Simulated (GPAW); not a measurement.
# S K-edge XANES of VS2 (P-3m1), part 2 of 2

What does one-electron theory with a core hole give for the S K edge of VS2 (P-3m1)?

GPAW 26.7.0; X-ray absorption from dipole matrix elements to empty bands, plane-wave PAW LDA.

So far. Step 2 (Ground state of the crystal): The mesh shows no gap, so the system is treated as a metal and the core electron is put at the Fermi level (neutral cell).

## (4) Spectrum with XCH, S atom 3

The holes are 6.5 Å apart. In GPAW the data set carries the hole's charge, so charge=0 means a charged cell and charge=-1 a neutral one. The excited electron is kept in the cell, where it fills the lowest empty states and screens the hole. After the field has converged, empty bands are computed with the density fixed and the dipole matrix elements are summed.

The absorber has 3 V at 2.36 Å (pyramidal, site symmetry 3m).

xas.py

```python
import numpy as np
from ase import Atoms
from ase.parallel import parprint, paropen
from gpaw import GPAW, PW, FermiDirac, Mixer, MixerDif, setup_paths
from gpaw.test import gen
setup_paths.insert(0, '.')
gen('S', name='fch1s', xcname='LDA', corehole=(1, 0, 1), write_xml=True)
from gpaw.mpi import world
world.barrier()

atoms = Atoms('V4S8',
    cell=[[3.26966523, 5.6632263, 0],
     [6.53933045, 0, 0],
     [-3.26966523, 0, -5.93307177]],
    scaled_positions=[[0, 0, 0],
     [0.5, 0, 0],
     [0.5, 0.5, 0],
     [0, 0.5, 0],
     [0.33333333, 0.713645, 0.76062333],
     [0.83333333, 0.713645, 0.76062333],
     [0.83333333, 0.213645, 0.76062333],
     [0.33333333, 0.213645, 0.76062333],
     [0.16666667, 0.786355, 0.23937667],
     [0.66666667, 0.786355, 0.23937667],
     [0.66666667, 0.286355, 0.23937667],
     [0.16666667, 0.286355, 0.23937667]],
    magmoms=[2.0, 2.0, -2.0, -2.0, 0.0, 0.0, 0.0, 0.0, 0.0, 0.0, 0.0, 0.0],
    pbc=True)
atoms.calc = calc = GPAW(legacy_gpaw=True, mode=PW(430), xc='LDA', setups={4: 'fch1s'},
    kpts={'size': (3, 3, 3), 'gamma': True}, occupations=FermiDirac(0.1),
    charge=-1, mixer=MixerDif(0.05, 8, 50), maxiter=150,
    convergence={'density': 0.0001}, txt='scf.txt')
energy = atoms.get_potential_energy() + calc.get_reference_energy()
ef = calc.get_fermi_level()
out = dict(energy=energy, fermi=ef, forces=atoms.get_forces().tolist(), magmoms=atoms.get_magnetic_moments().tolist())
parprint(f'all-electron energy {energy:.4f} eV, Fermi level {ef:.4f} eV')
ev = np.array([[calc.get_eigenvalues(k, s) for k in range(len(calc.get_ibz_k_points()))] for s in range(calc.get_number_of_spins())])
out['homo'], out['lumo'], out['counts'] = ev[ev < ef].max(), ev[ev > ef].min(), sorted(set((ev < ef).sum((0, 2)).tolist()))
out['filled'] = (ev[:, 0] < ef).sum(1).tolist()

from ase.units import Ha
from gpaw.xas import dipole_matrix_elements
nb = int(calc.get_number_of_electrons() / 2) + 153
top, nb = nb, nb + 8 + nb // 12
nscf = calc.fixed_density(kpts={'size': (4, 4, 4), 'gamma': True}, nbands=nb,
    convergence={'bands': top, 'eigenstates': 1e-5}, maxiter=60, txt='nscf.txt')
cell = atoms.cell.array
ops = [cell.T @ U.T @ np.linalg.inv(cell.T) for U in nscf.wfs.kd.symmetry.op_scc]
E = np.arange(-6, 34, 0.1)
fwhm = np.interp(E, [4, 25], [0.9, 3.5])
Y, X, zero, highest = 0, 0, 1e9, 1e9
for spin in range(nscf.get_number_of_spins()):
    wfs = nscf.wfs
    A = dipole_matrix_elements(wfs.setups[4])
    eps = np.zeros((wfs.kd.nibzkpts, nb))
    d = np.zeros((3, A.shape[1], wfs.kd.nibzkpts, nb), complex)
    for kpt in wfs.kpt_u:
        if kpt.s == spin and 4 in kpt.P_ani:
            eps[kpt.k] = kpt.eps_n * Ha
            d[:, :, kpt.k] = (kpt.weight * wfs.nspins / 2) ** 0.5 * np.inner(A, kpt.P_ani[4])
    world.sum(eps)
    world.sum(d)
    T = np.einsum('amkn,bmkn->abkn', d, d.conj()).real
    T = sum(np.einsum('ai,ijkn,bj->abkn', R, T, R) for R in ops) / len(ops)
    empty = eps > ef
    zero, highest = min(zero, eps[empty].min()), min(highest, eps[:, top - 1].min())
    lines = [(eps, T, empty)] if spin == 0 else lines + [(eps, T, empty)]
for eps, T, empty in lines:
    f = np.einsum('aakn->akn', T).reshape(3, -1)
    x = eps.ravel() - zero
    w = np.interp(x, E, fwhm) / 2.35482
    g = np.exp(-0.5 * ((E[:, None] - x) / w) ** 2) / (w * (2 * np.pi) ** 0.5)
    Y = Y + (f * empty.ravel()) @ g.T
    X = X + (f * ~empty.ravel()) @ g.T
out.update(E=E.round(2).tolist(), xas=Y.tolist(), xes=X.tolist(), zero=zero, valid=highest - zero, nk=len(eps), nb=nb)
for i in range(0, len(E), 10):
    parprint(f'{E[i]:7.2f}', *(f'{v:10.3e}' for v in Y[:, i]))
import json
with paropen('out.json', 'w') as f:
    json.dump(out, f)
```

Started as:

```console
$ OMP_NUM_THREADS=1 mpirun -n 4 gpaw python xas.py
```

Numbers of over 12 decimals in the logs are rounded to 6 here.

The log of the run:

```text
Input parameters:
  charge: -1
  convergence: {density: 0.0001}
  kpts: {gamma: True,
         size: (3, 3, 3)}
  maxiter: 150
  mixer: {backend: pulay,
          beta: 0.05,
          method: difference,
          nmaxold: 8,
          weight: 50}
  mode: {ecut: 430.0,
         name: pw}
  occupations: {fixmagmom: False,
                name: fermi-dirac,
                width: 0.1}
  setups: {4: fch1s}

Initialize ...

[... PAW data sets ...]

Reference energy: -187182.049020  # eV

Spin-polarized calculation.
Initial magnetic moment: 0.000000

[... convergence settings ...]
Symmetries present (total): 1
  [... symmetry matrices ...]

27 k-points: 3 x 3 x 3 Monkhorst-Pack grid
14 k-points in the irreducible part of the Brillouin zone
       k-points in crystal coordinates                weights
   0:     0.00000000    0.00000000    0.00000000          1/27
   1:     0.00000000    0.00000000    0.33333333          2/27
   2:     0.00000000    0.33333333   -0.33333333          2/27
   3:     0.00000000    0.33333333    0.00000000          2/27
   4:     0.00000000    0.33333333    0.33333333          2/27
   5:     0.33333333   -0.33333333   -0.33333333          2/27
   6:     0.33333333   -0.33333333    0.00000000          2/27
   7:     0.33333333   -0.33333333    0.33333333          2/27
   8:     0.33333333    0.00000000   -0.33333333          2/27
   9:     0.33333333    0.00000000    0.00000000          2/27
          ...
  13:     0.33333333    0.33333333    0.33333333          2/27

Wave functions: Plane wave expansion
  Cutoff energy: 430.000 eV
  Number of coefficients (min, max): 4435, 4478
  Pulay-stress correction: 0.000000 eV/Ang^3 (de/decut=0.000000)
  Using FFTW library
  Wavefunction extrapolation:
    Improved wavefunction reuse through dual PAW basis

Occupation numbers: Fermi-Dirac:
  width: 0.1000  # eV

Eigensolver
   Davidson(niter=2)

Densities:
  Coarse grid: 32*32*35 grid
  Fine grid: 64*64*70 grid
  Total Charge: 0.000000

Density mixing:
  Method: difference
  Backend: pulay
  Linear mixing parameter: 0.05
  old densities: 8
  Width of damping distribution: 1.1
  Damping of long wavelength oscillations: 50

[... Hamiltonian set-up ...]
Number of atoms: 12
Number of atomic orbitals: 84
Number of bands in calculation: 65
Number of valence electrons: 101
Bands to converge: occupied

... initialized

Initializing position-dependent things.

Density initialized from atomic densities
Creating initial wave functions:
  65 bands from LCAO basis set

             V       V
       V       V S       S
            S       S

              S       S
        S       S

Atomic positions and initial magnetic moments

Positions:
   0 V      0.000000    0.000000    0.000000    ( 0.0000,  0.0000,  2.0000)
   1 V      1.634833    2.831613    0.000000    ( 0.0000,  0.0000,  2.0000)
   2 V      4.904498    2.831613    0.000000    ( 0.0000,  0.0000, -2.0000)
   3 V      3.269665    0.000000    0.000000    ( 0.0000,  0.0000, -2.0000)
   4 S      3.269665    1.887742   -4.512833    ( 0.0000,  0.0000,  0.0000)
   5 S      4.904498    4.719355   -4.512833    ( 0.0000,  0.0000,  0.0000)
   6 S      1.634833    4.719355   -4.512833    ( 0.0000,  0.0000,  0.0000)
   7 S     -0.000000    1.887742   -4.512833    ( 0.0000,  0.0000,  0.0000)
   8 S      4.904498    0.943871   -1.420239    ( 0.0000,  0.0000,  0.0000)
   9 S      6.539330    3.775484   -1.420239    ( 0.0000,  0.0000,  0.0000)
  10 S      3.269665    3.775484   -1.420239    ( 0.0000,  0.0000,  0.0000)
  11 S      1.634833    0.943871   -1.420239    ( 0.0000,  0.0000,  0.0000)

Unit cell:
           periodic     x           y           z      points  spacing
  1. axis:    yes    3.269665    5.663226    0.000000    32     0.1770
  2. axis:    yes    6.539330    0.000000    0.000000    32     0.1597
[...]
iter:  26  -114.958833c  -6.33  -4.02c   +0.1006
iter:  27  -114.958821c  -6.48  -4.10c   +0.0928
iter:  28  -114.958815c  -6.60  -4.18c   +0.0818
iter:  29  -114.958817c  -7.15  -4.35c   +0.0831
iter:  30  -114.958804c  -7.15  -4.56c   +0.0815
iter:  31  -114.958801c  -7.96c -4.89c   +0.0844

Converged after 31 iterations.

Dipole moment: (-0.003808, -0.101839, -0.172099) |e|*Ang

Total magnetic moment: (0.000000, 0.000000, 0.084413)
Local magnetic moments:
   0 V  ( 0.000000,  0.000000,  0.025138)
   1 V  ( 0.000000,  0.000000,  0.027406)
   2 V  ( 0.000000,  0.000000,  0.038209)
   3 V  ( 0.000000,  0.000000,  0.022674)
   4 S  ( 0.000000,  0.000000, -0.047854)
   5 S  ( 0.000000,  0.000000, -0.001653)
   6 S  ( 0.000000,  0.000000, -0.001822)
   7 S  ( 0.000000,  0.000000, -0.001881)
   8 S  ( 0.000000,  0.000000, -0.001532)
   9 S  ( 0.000000,  0.000000, -0.001587)
  10 S  ( 0.000000,  0.000000, -0.000252)
  11 S  ( 0.000000,  0.000000, -0.001366)

Energy contributions relative to reference atoms: (reference = -187182.049020)

Kinetic:        +32.458617
Potential:      -47.006062
External:        +0.000000
XC:            -100.583906
Entropy (-ST):   -0.357966
Local:           +0.351532
SIC:             +0.000000
--------------------------
Free energy:   -115.137784
Extrapolated:  -114.958801

Spin contamination: 1.290454 electrons
Showing only first 2 kpts
                      Up                     Down
 Kpt  Band  Eigenvalues  Occupancy  Eigenvalues  Occupancy
  0    48      5.30941    0.99551      5.32568    0.99472
  0    49      5.56487    0.94512      5.58731    0.93224
  0    50      5.56669    0.94416      5.58928    0.93099
  0    51      5.78842    0.64809      5.76887    0.69129

  1    48      5.27673    0.99676      5.29537    0.99609
  1    49      5.55832    0.94842      5.57957    0.93698
  1    50      5.55955    0.94781      5.58107    0.93609
  1    51      5.72213    0.78135      5.70452    0.80994

Fermi level: 5.84948

No gap
No difference between direct/indirect transitions

Forces in eV/Ang:
  0 V     0.00002   -0.91557   -0.34883
  1 V     0.78952    0.46557   -0.32305
  2 V    -0.78944    0.46554   -0.32304
  3 V    -0.00002   -0.01054    0.03118
  4 S    -0.00007   -0.00078    0.41137
  5 S     0.06471   -0.03748   -0.29011
  6 S    -0.06488   -0.03670   -0.29121
  7 S    -0.00090    0.08025   -0.29505
  8 S     0.09719    0.02634    0.31724
  9 S     0.00070   -0.08611    0.31183
 10 S    -0.00027    0.02277    0.48739
 11 S    -0.09681    0.02687    0.31608
Scalar-relativistic atomic LDA calculation for S (Sulfur, Z=16)
Core hole in 1s state (1s occupation: 1.0)
450 radial gridpoints.
|------------------------------------------------|
|------------------------------------------------|
[... the atom generator's iteration count ...]

Energy contributions:
-------------------------
Kinetic:     +307.027779
XC:           -20.036781
Potential:   -593.463960
-------------------------
Total:       -306.472962

state      eigenvalue         ekin         rmax
-----------------------------------------------
1s^1.0 :   -94.587655   125.271961        0.063
2s^2.0 :    -9.346963    20.537295        0.374
2p^6.0 :    -7.528664    20.376522        0.303
3s^2.0 :    -1.141348     3.532854        1.290
3p^4.0 :    -0.722112     2.839097        1.384
-----------------------------------------------
(units: Bohr and Hartree)

Generating PAW setup
Kinetic energy of the core from tauc = 289.375410
Cutoffs:
rc(s)=1.840
rc(p)=1.850
rc(d)=1.700
rc(vbar)=1.720
rc(comp)=1.430
rc(nct)=1.850

Kinetic energy of the core states: 288.605682
Charge: 1.0
Core electrons: 9.0
Valence electrons: 6.0
Pseudo-core charge: 0.024693
Shape function alpha=4.890
Pseudo-electron charge 6.344591
state    eigenvalue         norm
--------------------------------
3s(2) :    -1.141348     1.235204
*s    :    -0.141348
3p(4) :    -0.722112     0.962372
*p    :     0.277888
*d    :     0.000000
--------------------------------

Diagonalizing with gridspacing h=0.050

state   all-electron     PAW
-------------------------------
3s:      -1.141348    -1.142157
3p:      -0.722112    -0.722797
*d:                   -0.153507
*f:                   -0.016109
-------------------------------
all-electron energy -187297.0078 eV, Fermi level 5.8495 eV
  -6.00  6.016e-61  4.766e-61  4.057e-61
  -5.00  1.505e-44  1.198e-44  1.002e-44
  -4.00  4.068e-31  3.237e-31  2.658e-31
  -3.00  1.195e-20  9.461e-21  7.643e-21
  -2.00  3.931e-13  3.100e-13  2.475e-13
  -1.00  1.920e-08  1.607e-08  1.108e-08
  -0.00  4.425e-06  4.306e-06  1.783e-06
[...]
31.00  3.865e-06  3.888e-06  4.106e-06
  32.00  4.042e-06  4.073e-06  4.845e-06
  33.00  4.294e-06  4.315e-06  5.711e-06
```

It took 9.7 min on 4 MPI ranks of Intel Xeon Platinum 8175M at 2.50GHz (Skylake/Cascade Lake), shared host; peak memory 0.86 GiB; 39 min of CPU time.

The S K spectrum, S atom 3, excited-electron core hole (neutral cell) (energy from the lowest empty level; intensity scaled to a mean of 1 over the first 20 eV; polarised curves are means over the symmetry-equivalent atoms):

| E (eV) | isotropic | ε ⊥ c | ε ∥ c |
| --- | --- | --- | --- |
| -2.0 | 0.00 | 0.00 | 0.00 |
| -1.4 | 0.00 | 0.00 | 0.00 |
| -0.8 | 0.01 | 0.02 | 0.01 |
| -0.2 | 0.36 | 0.44 | 0.19 |
| 0.4 | 1.57 | 1.92 | 0.86 |
| 1.0 | 1.21 | 1.32 | 1.00 |
| 1.6 | 0.59 | 0.63 | 0.52 |
| 2.2 | 1.80 | 2.04 | 1.32 |
| 2.8 | 2.01 | 2.00 | 2.03 |
| 3.4 | 0.68 | 0.51 | 1.00 |
| 4.0 | 0.06 | 0.03 | 0.11 |
| 4.6 | 0.01 | 0.00 | 0.02 |
| 5.2 | 0.06 | 0.04 | 0.12 |
| 5.8 | 0.24 | 0.16 | 0.39 |
| 6.4 | 0.52 | 0.38 | 0.78 |
| 7.0 | 0.86 | 0.69 | 1.19 |
| 7.6 | 1.19 | 1.04 | 1.50 |
| 8.2 | 1.42 | 1.32 | 1.62 |
| 8.8 | 1.49 | 1.42 | 1.63 |
| 9.4 | 1.46 | 1.45 | 1.50 |
| 10.0 | 1.42 | 1.45 | 1.34 |
| 10.6 | 1.41 | 1.48 | 1.28 |
| 11.2 | 1.43 | 1.52 | 1.25 |
| 11.8 | 1.37 | 1.48 | 1.14 |
| 12.4 | 1.21 | 1.33 | 0.98 |
| 13.0 | 1.04 | 1.14 | 0.83 |
| 13.6 | 0.89 | 0.98 | 0.72 |
| 14.2 | 0.80 | 0.85 | 0.70 |
| 14.8 | 0.76 | 0.76 | 0.76 |
| 15.4 | 0.76 | 0.71 | 0.86 |
| 16.0 | 0.81 | 0.73 | 0.96 |
| 16.6 | 0.88 | 0.81 | 1.03 |
| 17.2 | 0.96 | 0.90 | 1.08 |
| 17.8 | 1.01 | 0.97 | 1.08 |
| 18.4 | 1.03 | 1.01 | 1.05 |
| 19.0 | 1.04 | 1.05 | 1.02 |
| 19.6 | 1.07 | 1.10 | 1.02 |
| 20.2 | 1.12 | 1.16 | 1.04 |
| 20.8 | 1.15 | 1.20 | 1.06 |
| 21.4 | 1.15 | 1.20 | 1.06 |
| 22.0 | 1.12 | 1.17 | 1.03 |
| 22.6 | 1.07 | 1.11 | 0.99 |
| 23.2 | 1.00 | 1.03 | 0.94 |
| 23.8 | 0.93 | 0.95 | 0.88 |
| 24.4 | 0.86 | 0.88 | 0.82 |
| 25.0 | 0.80 | 0.81 | 0.76 |
| 25.6 | 0.75 | 0.77 | 0.72 |
| 26.2 | 0.74 | 0.76 | 0.69 |
| 26.8 | 0.74 | 0.77 | 0.69 |
| 27.4 | 0.75 | 0.79 | 0.69 |
| 28.0 | 0.77 | 0.80 | 0.69 |
| 28.6 | 0.77 | 0.81 | 0.70 |
| 29.2 | 0.78 | 0.81 | 0.71 |
| 29.8 | 0.78 | 0.80 | 0.74 |
| 30.4 | 0.78 | 0.79 | 0.78 |
| 31.0 | 0.81 | 0.79 | 0.84 |
| 31.6 | 0.85 | 0.81 | 0.92 |

Main maxima below 24 eV (height): 0.6 eV (1.72), 2.5 eV (2.21), 8.9 eV (1.49) and 21.1 eV (1.16). A K edge sees empty p states; the first features are S p mixed into the empty d states of the V neighbours, and the broad ones above probably into the cations' higher empty bands.

The total-energy difference is 2456.23 eV. The functional leaves an error in such absolute values: in the free atom LDA prices this hole 9.1 eV below PBE (computed apart), and PBE is itself good to a few eV.

## (5) Summary of results

| Property | Result |
| --- | --- |
| absorber and edge | S K, atom 3 of the ground-state input (counted from 1) |
| surroundings | 3 V at 2.36 Å (pyramidal, site symmetry 3m) |
| highest intensity below 16 eV | 2.5 eV above the zero, height 2.21 |
| photon energy of the zero (spin-polarised hole, raw) | 2456.2 eV (LDA puts this hole about 9 eV below PBE, itself good to a few eV) |

The S K edge of atom 3, with 3 V at 2.36 Å (pyramidal, site symmetry 3m), has its highest intensity of the first 16 eV at 2.5 eV above the zero, near 2459 eV in photon energy (LDA puts this hole about 9 eV below PBE, itself good to a few eV), 2.2 times the mean level of the first 20 eV (Gaussian full width 0.9 eV up to 4 eV, rising linearly to 3.5 eV at 25 eV). At the S K edge of atom 3 polarisation matters most near 0.5 eV, where the curves differ by 1.1 on this scale. 1 further run of this session is left out of this account as redundant. The hole lies in one spin channel, while the script sums the empty states of both and takes the lower zero; where the two channels are split, this blurs and shifts the curve. The unit cell's mesh shows no gap over 0.35 eV. That is right for a metallic compound; for a small-gap or correlated insulator it would be the fault of the functional or of the assumed magnetic order, and the hole would be screened too well. The starting moments shrank to 0.00 μB or less, so this is hardly a magnetic state. The mesh is coarse (0.31 Å⁻¹ between points), so small maxima may be mesh ripples. Lifetime broadening is put in by hand, and intensities beyond about 20 eV depend on it and on the partial waves. The structure is a computed Materials Project entry and may be a hypothetical form.

[Banner, clock and machine lines of the logs are left out without a mark of their own.]

[Logs are printed without paths, hosts, clocks, repeated set-up lines and the standing remarks that a program may print on its own settings, such as how far it seeks lower states.]

[Hosts, paths, dates, database ids (printed as entryN), source tags and the programs' standing remarks are cut or masked in the printed files.]

[Lists of maxima count a maximum above −3 eV only where it reaches 4 % of the highest in the window and stands out from its surroundings by 2 % of it (1.5 % where it reaches 55 %); shoulders and weaker maxima are passed over, and of the rest the first, up to two pre-edge ones and the few strongest are named.]
